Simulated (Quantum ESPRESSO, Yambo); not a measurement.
# A GW chain in Yambo: Mg2Ge (Fm-3m), part 3 of 3

Aim: the G0W0 gap of Mg2Ge (Fm-3m) on PBE, step by step.

Quantum ESPRESSO 7.5 and Yambo 5.3.0; PBE and many-body steps on it, plane waves. Known limits of the many-body steps: not at the basis limit; no spin-orbit coupling; coarse k mesh.

So far. Step 3 (Bands along the symmetry lines): The gap is 0.135 eV, as in the run before at this level. Step 4 (Empty states on the mesh, 4×4×4 mesh, 131 bands): On this mesh the gap is 0.135 eV.

The database entry behind the starting cell differs from later determinations by our own check (0.1 to 0.3 % short, probably kX units), so it need not match the best structure at ambient conditions.

### Step 6. Screening and self-energy, 4×4×4 mesh, 131 bands, screening to 156.5 eV

G0W0 replaces the xc potential by the self-energy, built once from these orbitals. Only a window of levels is corrected, while the sums run over the empty bands that the input names.

This step: G0W0 on PBE, plane waves, norm-conserving pseudopotentials.

The input, gw1.in:

```
HF_and_locXC
gw0
dyson
ppa
em1d
rim_cut
RandQpts= 1000000
RandGvec= 1 RL
EXXRLvcs= 116 Ry
VXCRLvcs= 464 Ry
Chimod= "HARTREE"
% BndsRnXp
 1 | 131 |
%
NGsBlkXp= 11.5 Ry
% LongDrXp
 1 | 1 | 1 |
%
% GbndRnge
 1 | 131 |
%
DysSolver= "n"
ExtendOut
PPAPntXp= 27.21138 eV
% QPkrange
 1 | 1 | 20 | 23 |
 7 | 7 | 20 | 23 |
%
```

Run with:

```sh
$ OMP_NUM_THREADS=1 mpirun -n 4 yambo -F gw1.in -J gw1 -C gw1 > gw1.log
```

The log of the run:

```text
 Yambo, version 5.3.0

 [02] CORE Variables Setup
 =========================

  [... cell, symmetries and grids as in the set-up ...]

  [02.05] Energies & Occupations
  ==============================

  [X] === General ===
  [X] Electronic Temperature                        :  0.000000  0.000000 [eV K]
  [X] Bosonic    Temperature                        :  0.000000  0.000000 [eV K]
  [X] Finite Temperature mode                       : no
  [X] El. density                                   :  0.64752E+24 [cm-3]
  [X] Fermi Level                                   :  7.521219 [eV]

  [X] === Gaps and Widths ===
  [X] Conduction Band Min                           :  0.134711 [eV]
  [X] Valence Band Max                              :  0.000000 [eV]
  [X] Filled Bands                                  :  21
  [X] Empty Bands                                   :   22  131
  [X] Direct Gap                                    :  1.045468 [eV]
  [X] Direct Gap localized at k                     :  1
  [X] Indirect Gap                                  :  0.134711 [eV]
  [X] Indirect Gap between kpts                     :   1   7
  [X] Last valence band width                       :  2.717375 [eV]
  [X] 1st conduction band width                     :  2.645847 [eV]

 [03] Transferred momenta grid and indexing
 ==========================================

 IBZ Q-points                                      :   8
 BZ  Q-points                                      :   64

 K/Q-points units:
 rlu = crystal or reduced units; cc = cartesian coordinates; iku = interal k-units

 Q [1]          [rlu]:  0.000000  0.000000  0.000000
 Q [2]          [rlu]: -0.35706E-16 -0.79505E-17  0.25000
 Q [3]          [rlu]:  0.15901E-16  0.15901E-16 -0.50000
 Q [4]          [rlu]: -0.10433E-16  0.25000      0.25000
 Q [5]          [rlu]: -0.12489E-16  0.25000      0.50000
 Q [6]          [rlu]:  0.13632E-16  0.25000     -0.25000
 Q [7]          [rlu]:  0.20865E-16 -0.50000     -0.50000
 Q [8]          [rlu]:  0.250000 -0.500000 -0.250000

 [04] Coloumb potential Random Integration (RIM)
 ===============================================

  [04.01] RIM initialization
  ==========================

  * Diagonal components only detected *

  8 x (sBL volume)        :  0.070837 [a.u.]
  sBZ random points       :  1000000
  Points outside the sBZ  :   7968281
  RL volume               :  0.566695 [a.u.]
  Integrated volume       :  0.568951 [a.u.]

  [04.02] RIM integrals
  =====================

  Gamma point sphere radius             :  0.075053 [a.u.]
  Points outside the sphere             :   800476
  [Int_sBZ(q=0) 1/q^2]*(Vol_sBZ)^(-1/3) =:  7.776341
                                 should be <:  7.795600

  Summary of Coulomb integrals for non-metallic bands |Q|[au] RIM/Bare

  Q [1] 0.100000E-4 0.997530 * Q [2] 0.225734 1.069186
  Q [4] 0.260655 1.068537 * Q [6] 0.368622 1.029949
  Q [5] 0.432248 1.023412 * Q [3] 0.451468 1.020404
  Q [7] 0.521311 1.016961 * Q [8] 0.582843 1.014075

 [05] Dipoles
 ============

  [05.01] Setup: observables and procedures
  =========================================

 [06] Dynamic Dielectric Matrix (PPA)
 ====================================

 [WR./gw1//ndb.pp]---------------------------------------------------------------
  Brillouin Zone Q/K grids (IBZ/BZ)                :    8   64    8   64
  RL vectors                                       :  10849 [WF]
  Coulomb cutoff potential                         : none
  Electronic Temperature                           :  0.000000 [K]
  Bosonic    Temperature                           :  0.000000 [K]
  PPA    diel. fun.  energies                      : Perdew, Burke & Ernzerhof(X)+Perdew, Burke & Ernzerhof(C)
  wavefunctions                                    : Perdew, Burke & Ernzerhof(X)+Perdew, Burke & Ernzerhof(C)
  Global Gauge                                     : length
  X matrix size                                    :   339
  X band range                                     :    1  131
  X e/h energy range                               : -1.000000 -1.000000 [eV]
  X Time ordering                                  : R
  X Hxc Kernel                                     : HARTREE
  X Drude frequency                                :  0.000000  0.000000
  X poles                                          :  100.0000 [o/o]
  RL vectors in the sum                            :  10849
  [r,Vnl] included                                 : yes
  Field direction                                  :  0.577350E-5  0.577350E-5  0.577350E-5
  BZ energy Double Grid                            : no
  BZ energy DbGd points                            : 0
  BZ Q point size factor                           : -1.000000
  X Optical Averaged directions                    : none

 [07] Local Exchange-Correlation + Non-Local Fock
 ================================================

 [VXC] Plane waves :   74129
 [EXS] Plane waves :   9305

 QP @ state[ 1 ] K range:  1  1
 QP @ state[ 1 ] b range:  20  23
 QP @ state[ 2 ] K range:   7   7
 QP @ state[ 2 ] b range:  20  23

 [xc] Functional : Perdew, Burke & Ernzerhof(X)+Perdew, Burke & Ernzerhof(C)
 [xc] LIBXC used to calculate xc functional
  PP Number of Atomic Species                      :  2
  NLCC RL compoments                               :   74129
  PP Number of Atomic Species                      :  2
  NLCC RL compoments                               :   74129

 [xc] E_xc :  -39.00944 [Ha]
      E_xc :  -78.01889 [Ry]

  Local XC kind (lXC) : Perdew, Burke & Ernzerhof(X)+Perdew, Burke & Ernzerhof(C)
  Non-Local XC kind (nlXC) : Hartree-Fock

  Corrections @ K [1] :  [eV]
 <20|nlXC|20> = -12.52078 -0.44160E-17 <20|lXC|20> = -11.37912 -0.94485E-16
 <21|nlXC|21> = -12.52077 -0.93830E-17 <21|lXC|21> = -11.37913  0.29523E-16
 <22|nlXC|22> = -7.403092 -0.40282E-17 <22|lXC|22> = -11.24699 -0.18878E-15
 <23|nlXC|23> = -5.742692 -0.11361E-17 <23|lXC|23> = -9.833201 -0.18885E-15

  Corrections @ K [7] :  [eV]
 <20|nlXC|20> = -12.55216  0.53523E-17 <20|lXC|20> = -10.54796  0.29468E-20
 <21|nlXC|21> = -12.55219 -0.58529E-17 <21|lXC|21> = -10.54796 -0.23343E-16
 <22|nlXC|22> = -4.872866  0.27869E-17 <22|lXC|22> = -8.133526 -0.35435E-16
 <23|nlXC|23> = -6.268955 -0.10023E-17 <23|lXC|23> = -9.742903  0.32458E-16

 [08] Dyson equation: Newton solver
 ==================================

  [08.01] G0W0 (W PPA)
  ====================

  [  GW  ] Bands range     :    1  131
  [GW/PPA] G damping       :  0.100000 [eV]

  QP @ state[ 1 ] K range:  1  1
  QP @ state[ 1 ] b range:  20  23
  QP @ state[ 2 ] K range:   7   7
  QP @ state[ 2 ] b range:  20  23

   Sc/G bands                                       :    1  131
   Sc/G damping                                     :  0.100000 ev
   Sc bands terminator                              : no
   Sx RL components                                 :   9305

   QP @ state[ 1 ] K range                          :  1  1
   QP @ state[ 1 ] b range                          :  20  23
   QP @ state[ 2 ] K range                          :   7   7
   QP @ state[ 2 ] b range                          :  20  23
   GF energies kind                                 : Perdew, Burke & Ernzerhof(X)+Perdew, Burke & Ernzerhof(C)
   GF WF`s kind                                     : Perdew, Burke & Ernzerhof(X)+Perdew, Burke & Ernzerhof(C)
   Xs energies kind                                 : Perdew, Burke & Ernzerhof(X)+Perdew, Burke & Ernzerhof(C)
   Xs WF`s kind                                     : Perdew, Burke & Ernzerhof(X)+Perdew, Burke & Ernzerhof(C)

 [11] Game Over & Game summary
```

Numbers from this step:

| Item | Value |
| --- | --- |
| G0W0 gap on the points computed | 0.4505 eV |
| starting gap on the mesh | 0.1347 eV |
| k of the valence top | 0, 0, 0 |
| k of the conduction bottom | 0, -0.5, -0.5 |
| least direct G0W0 gap on the computed points | 1.621 eV |
| Z at the valence top | 0.7764 |
| Z at the conduction bottom | 0.7888 |

The gap on the mesh goes from 0.13 eV to 0.45 eV, a correction of +0.32 eV.

Limits: finite bands, cutoff and mesh; no spin-orbit coupling; coarse k mesh. v1 is the top filled band, c1 the lowest empty one. The levels before and after the correction (eV, zero at the valence-band top of each column):

```csv
,conduction bottom,valence top
Kohn-Sham,0.13,0.00
G0W0,0.45,0.00
```

```csv
,level,energy (eV)
Kohn-Sham,Γ v2-v1,0.000
Kohn-Sham,Γ c1,1.045
Kohn-Sham,Γ c2,2.810
Kohn-Sham,(0 -0.5 -0.5) v2-v1,-2.022
Kohn-Sham,(0 -0.5 -0.5) c1,0.135
Kohn-Sham,(0 -0.5 -0.5) c2,0.543
G0W0,Γ v2-v1,0.000
G0W0,Γ c1,1.621
G0W0,Γ c2,3.347
G0W0,(0 -0.5 -0.5) v2-v1,-2.116
G0W0,(0 -0.5 -0.5) c1,0.451
G0W0,(0 -0.5 -0.5) c2,0.971
```

### Step 7. Where the time went

Times are wall times on the hardware named with each run, good to a factor of about two.

```csv
step,time,memory (GiB)
ground state,17 s,0.45
bands along the symmetry lines,12 s,0.35
empty states on the mesh,20 s,0.66
```

### Step 8. What came out

```yaml
pbe_gap: 0.13 eV, indirect
g0w0_gap_on_the_mesh: 0.45 eV
gw_settings: 4×4×4 mesh, 131 bands, screening to 156.5 eV, Godby-Needs plasmon pole
known_limits: not at the basis limit; no spin-orbit coupling; coarse k mesh
```

G0W0 moves the gap on the mesh from 0.13 eV to 0.45 eV (+0.32 eV), with Z of 0.78 and 0.79 at the edges. Only 2 of the mesh's irreducible points were corrected, so a valley elsewhere could overtake. The dearest step here is «screening and self-energy». Bands and cutoff are finite, so the gap is not at the basis limit. The miss can reach some tenths of an eV and take either sign; the mesh is an error of its own. In the G0W0 run levels were corrected at 2 k points alone, so a gap called «on the mesh» is the least over those, and an edge elsewhere would be missed. The 4×4×4 mesh is coarse for this cell, which bears on the long-range parts of exchange and screening. The many-body steps are scalar-relativistic: spin-orbit coupling is not in them.

[Paths, hosts, dates, memory and timing lines, banners, echoed tables and standing remarks are left out of the program output.]

[Logs are printed without paths, hosts, clocks, repeated set-up lines and the standing remarks that a program may print on its own settings, such as how far it seeks lower states.]

[Runs of the session that timed out or met a known fault of the program may be left out.]

[Hosts, paths, dates, database ids (printed as entryN), source tags and the programs' standing remarks are cut or masked in the printed files.]
